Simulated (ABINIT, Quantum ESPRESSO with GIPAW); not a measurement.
# Nuclear shielding of ⁸¹Br in LiBr from the orbital moment induced by a nuclear dipole

An NMR experiment applies a field and senses how the electrons alter it at the nucleus. A calculation may run the other way: place a magnetic dipole on the nucleus, apply no field, and compute the orbital moment of the electrons. This is useful when a code can compute the magnetisation of a ground state but has no linear response to a magnetic field. For bromine in rock-salt LiBr, the question is what shielding this route gives, and how closely a direct linear-response calculation should reproduce it.

## One energy, two derivatives

For a weak external field B and a small nuclear moment m, the part of the energy bilinear in both is

E = −m · (1 − σ) · B

where σ is the shielding tensor. Differentiating with respect to the nuclear moment gives the field at the nucleus:

−∂E/∂m = (1 − σ) B = B + B_ind, with B_ind = −σB

This is the direct view: the external field drives currents, and their field acts on the nucleus. Differentiating with respect to the external field gives the total magnetic moment instead:

−∂E/∂B = m − σᵀm

The first term is the nuclear dipole itself, so the electrons carry

M_orb = −σᵀm

Both views contain the same mixed second derivative, ∂²E/∂mᵢ∂Bⱼ = −δᵢⱼ + σᵢⱼ, where δᵢⱼ belongs to the bare dipole. Its value does not depend on the order of differentiation, so the two routes must give the same tensor.

In a crystal, the position operator in the usual expression for an orbital moment is ill-defined for Bloch states. The modern theory of orbital magnetisation replaces it by derivatives with respect to k, which produce the Berry-phase terms. The result is independent of the zero of energy only if the Chern numbers vanish. They do so in non-magnetic, insulating LiBr, and a weak dipole that leaves the gap open cannot change these integers.

Three dipole directions generally give the whole tensor for one nucleus, whereas three field directions in the direct method serve all nuclei at once. The cubic symmetry of the Br site makes σ a single number here, so one dipole direction is enough.

| quantity | symbol | value | unit | origin |
| --- | --- | --- | --- | --- |
| Berry-phase term, conduction-conduction part, as shielding along the dipole | t_1 | 406.47 | ppm | computed [1] |
| Berry-phase term, first valence-valence part, as shielding along the dipole | t_2 | 119.96 | ppm | computed [1] |
| second valence-valence part, as shielding along the dipole | t_3 | −1.467 | ppm | computed [1] |
| non-local term, as shielding along the dipole | t_4 | −1495.5 | ppm | computed [1] |
| on-site angular momentum term, as shielding along the dipole | t_5 | 460.84 | ppm | computed [1] |
| on-site diamagnetic term, as shielding along the dipole | t_6 | −8.036 | ppm | computed [1] |
| core (Lamb) term, as shielding along the dipole | t_7 | 3103.4 | ppm | computed [1] |
| g factor of ⁸¹Br | g_N | 1.5137 | – | tabulated nuclear g factor |
| magnetic field | B_0 | 7.05 | T | chosen condition |

[1] Computed: ABINIT, PBE, k mesh 5×5×5 with four shifts, PAW, orbital magnetisation with a nuclear dipole, non-relativistic dipole terms.

Constants: h = 6.6261×10⁻³⁴ J s; μ_N = 5.0508×10⁻²⁷ J/T.

## Adding the terms

Each contribution is already expressed as a shielding, −M_orb/m along the dipole. The Berry-phase and non-local terms give

σ_it = t₁ + t₂ + t₃ + t₄

σ_it = 406.47 + 119.96 − 1.467 − 1495.5 = −970.5 ppm

The on-site valence terms give

σ_on = t₅ + t₆ = 460.84 − 8.036 = 452.8 ppm

Together they make the valence shielding:

σ_val = σ_it + σ_on = −970.5 + 452.8 = −517.7 ppm

With only the outer bromine shell counted as valence, the negative sign has a physical meaning. In a free, spherical Br⁻ ion the closed shells would only shield. In the crystal, overlap with neighbouring ions lets the perturbation mix empty states into the occupied ones, and the resulting currents strengthen the field at the nucleus.

The core adds its diamagnetic (Lamb) term:

σ = σ_val + t₇ = −517.7 + 3103.4 = 2585.7 ppm

The electrons therefore take up a moment of about 0.26 per cent of the nuclear one, directed against it.

## What this means in a magnet

In a field of 7.05 T, the same number read in the direct view gives

B_ind = −σB₀ = −2585.7×10⁻⁶ × 7.05 T = −18.2 mT

The resonance lies below that of a bare nucleus by

Δν = (g_N μ_N B₀/h) σ

Δν = [1.5137 × 5.0508×10⁻²⁷ J/T × 7.05 T / (6.6261×10⁻³⁴ J s)] × 2585.7×10⁻⁶ = 2.10×10⁵ Hz = 210 kHz

The core alone would lower the resonance by more than this, and its share is nearly the same in all bromine compounds. Chemical shifts between them reside in the valence part.

## Where the sum is sensitive

The largest valence term exceeds the valence sum by a factor

R = |t₄/σ_val| = 1495.5/517.7 = 2.9

An uncompensated relative error in the non-local term is thus almost tripled in the valence shielding. The division into terms depends on the PAW construction, so only their sum should be compared with another method.

| step | symbol | value | unit |
| --- | --- | --- | --- |
| sum of the itinerant (Berry-phase and non-local) terms | σ_it | −970.5 | ppm |
| on-site valence terms | σ_on | 452.8 | ppm |
| valence shielding | σ_val | −517.7 | ppm |
| total shielding along the dipole | σ | 2585.7 | ppm |
| induced field at the nucleus | B_ind | −18.2 | mT |
| lowering of the resonance against the bare nucleus | Δν | 210 | kHz |
| largest single valence term over the valence sum, a measure of cancellation | R | 2.9 | – |

## Error bars for the direct calculation

The estimate is for a direct linear-response calculation with PBE at the same Li–Br distance. The two routes are formally identical, so the error bars cover differences in how they are carried out.

**Valence.** An uncompensated two per cent error in the non-local term would move the result by roughly 30 ppm. Relativistic corrections to the dipole operators, which act close to the nucleus, could contribute a similar amount. The treatment of the uniform part of the induced field, which depends on the sample shape, may add roughly 10 ppm. Taken as independent, these suggest an error bar of 50 ppm.

**Core.** This term is an atomic input, so agreement on it would say little about the converse approach. Relativistic contraction of the inner orbitals changes it by roughly two per cent, or 60 ppm, if the two calculations treat the core differently. The size of the term fits a core that includes the filled 3d shell. A method that counts 3d as valence would move roughly 400 ppm from the core to the valence part and leave the total nearly unchanged; the separate error bars assume the same division.

**Total.** Combining the two independent uncertainties gives about 80 ppm. Because the core dominates, a small percentage error in the total could still hide a substantial error in the valence part.

No correction is applied to the worked values. The committed estimates, each rounded separately, are:

- **Total shielding along the dipole:** 2586 ± 80 ppm
- **Core term:** 3103 ± 60 ppm
- **Valence shielding:** −518 ± 50 ppm

## The total holds, the division does not

| quantity | estimate | reference | unit | estimate less reference |
| --- | --- | --- | --- | --- |
| total shielding along the dipole | 2585.7 | 2574.6 (a) | ppm | +11 (+0.4 %) |
| core term | 3103.4 | 2721.4 (b) | ppm | +382 (+14.0 %) |
| valence shielding | −517.7 | −146.8 (c) | ppm | −371 |

(a) Full calculation: Quantum ESPRESSO with GIPAW, PBE, k mesh 8×8×8, GIPAW linear response, without the macroscopic shape term, scalar-relativistic, positions as given in the measured cell.

(b) Full calculation: Quantum ESPRESSO with GIPAW, PBE, k mesh 8×8×8, GIPAW linear response, without the macroscopic shape term, scalar-relativistic, positions as given in the measured cell, core part.

(c) Full calculation: Quantum ESPRESSO with GIPAW, PBE, k mesh 8×8×8, GIPAW linear response, without the macroscopic shape term, scalar-relativistic, positions as given in the measured cell, total less core part.

The total lies 11 ppm above the linear-response value, well inside its bar of 80 ppm. The other two bars failed badly: the core term misses by more than six times its bar, the valence shielding by more than seven.

These two misses are nearly equal and opposite, as they must be when shielding is only booked differently. The reference counts the bromine 3d shell as valence, whereas the estimate has it in the core, and the size of the misses matches the roughly 400 ppm expected for this. That possibility was named beforehand, yet the bars assumed it away; they should have included it.

Two earlier readings need care. The negative sign of the valence part has its meaning only for a stated division: counting more and more inner shells as valence would in the end turn it positive. The currents that strengthen the field are real; the sign of the sum depends on the bookkeeping. The factor of 2.9 likewise compares quantities that depend on gauge and dataset, so it was no sound basis for an error bar. Nor was the allowance for the uniform induced field needed, since both calculations omit that field.

The remaining 11 ppm can come from the description of the wave functions near the bromine nucleus, to which the paramagnetic part is most sensitive, and from the cutoffs and k meshes. All of these differ between the two calculations, and one run of each cannot tell them apart. The linear-response run also issued the warning "differ too much". What this means for the shielding is not established here, so the reference carries a doubt of its own. As they stand, the two totals for this crystal agree to 0.4 per cent, and the total is the only strictly comparable number. Errors that happen to cancel may have a part in so close a match.

Nor can the match reveal an error common to both routes. Both calculations use scalar-relativistic atomic data but non-relativistic operators for the magnetic interaction. For a nucleus as heavy as bromine, a fully relativistic treatment raises the absolute shielding appreciably, mostly through the inner shells. The allowances made beforehand, about 30 ppm for the dipole operators and 60 ppm for the core, were too small for that. The bar of 80 ppm therefore applies only between the two routes, not to the distance from the true shielding. The induced field of −18.2 mT and the lowering of 210 kHz were presented as what happens in a magnet; they are too small in magnitude, by an amount that neither calculation supplies.

## Where the formula applies

The equality of the two routes requires a response linear in both field and dipole. The form used here also needs a non-magnetic insulator with an open gap, and it describes a still lattice. Pure LiBr meets the electronic conditions at any laboratory field. At finite temperature the shielding must be averaged over vibrations and thermal expansion.

Dilute defects or dopants break the cubic symmetry of nearby bromine sites. The full tensor is then needed, and the quadrupole interaction of ⁸¹Br also shapes the line. If doping produces carriers or unpaired spins, Knight or hyperfine shifts from electron spin join the orbital shielding and may outweigh its changes. The absolute shielding of bromine already calls for spin–orbit coupling and a relativistic dipole operator, which the worked value lacks. The heavier the nucleus, the more the shifts between compounds depend on them too. Comparison with a measured line further requires the shape-dependent field and a reference compound.

Wall times in the study that this comes from, which may hold more runs than are used here (PBE, LiBr, 2 atoms), on shared hosts:

| program | run | k-mesh | cutoff | hardware | wall time |
| --- | --- | --- | --- | --- | --- |
| Quantum ESPRESSO's pw.x | SCF | 8×8×8 | 65 Ry | 4 MPI ranks of Arm Neoverse V1 | 7.4 s |
| Quantum ESPRESSO's gipaw.x | NMR shieldings | 8×8×8 | 65 Ry | 4 MPI ranks of Arm Neoverse V1 | 2 min |

Each time is that of one step. Some steps read the files of earlier runs, which need not all be listed here.

[Starting structures of one or more of these runs were taken from the Crystallography Open Database.]

[This study's Quantum ESPRESSO runs used a patched development version (8.0dev).]
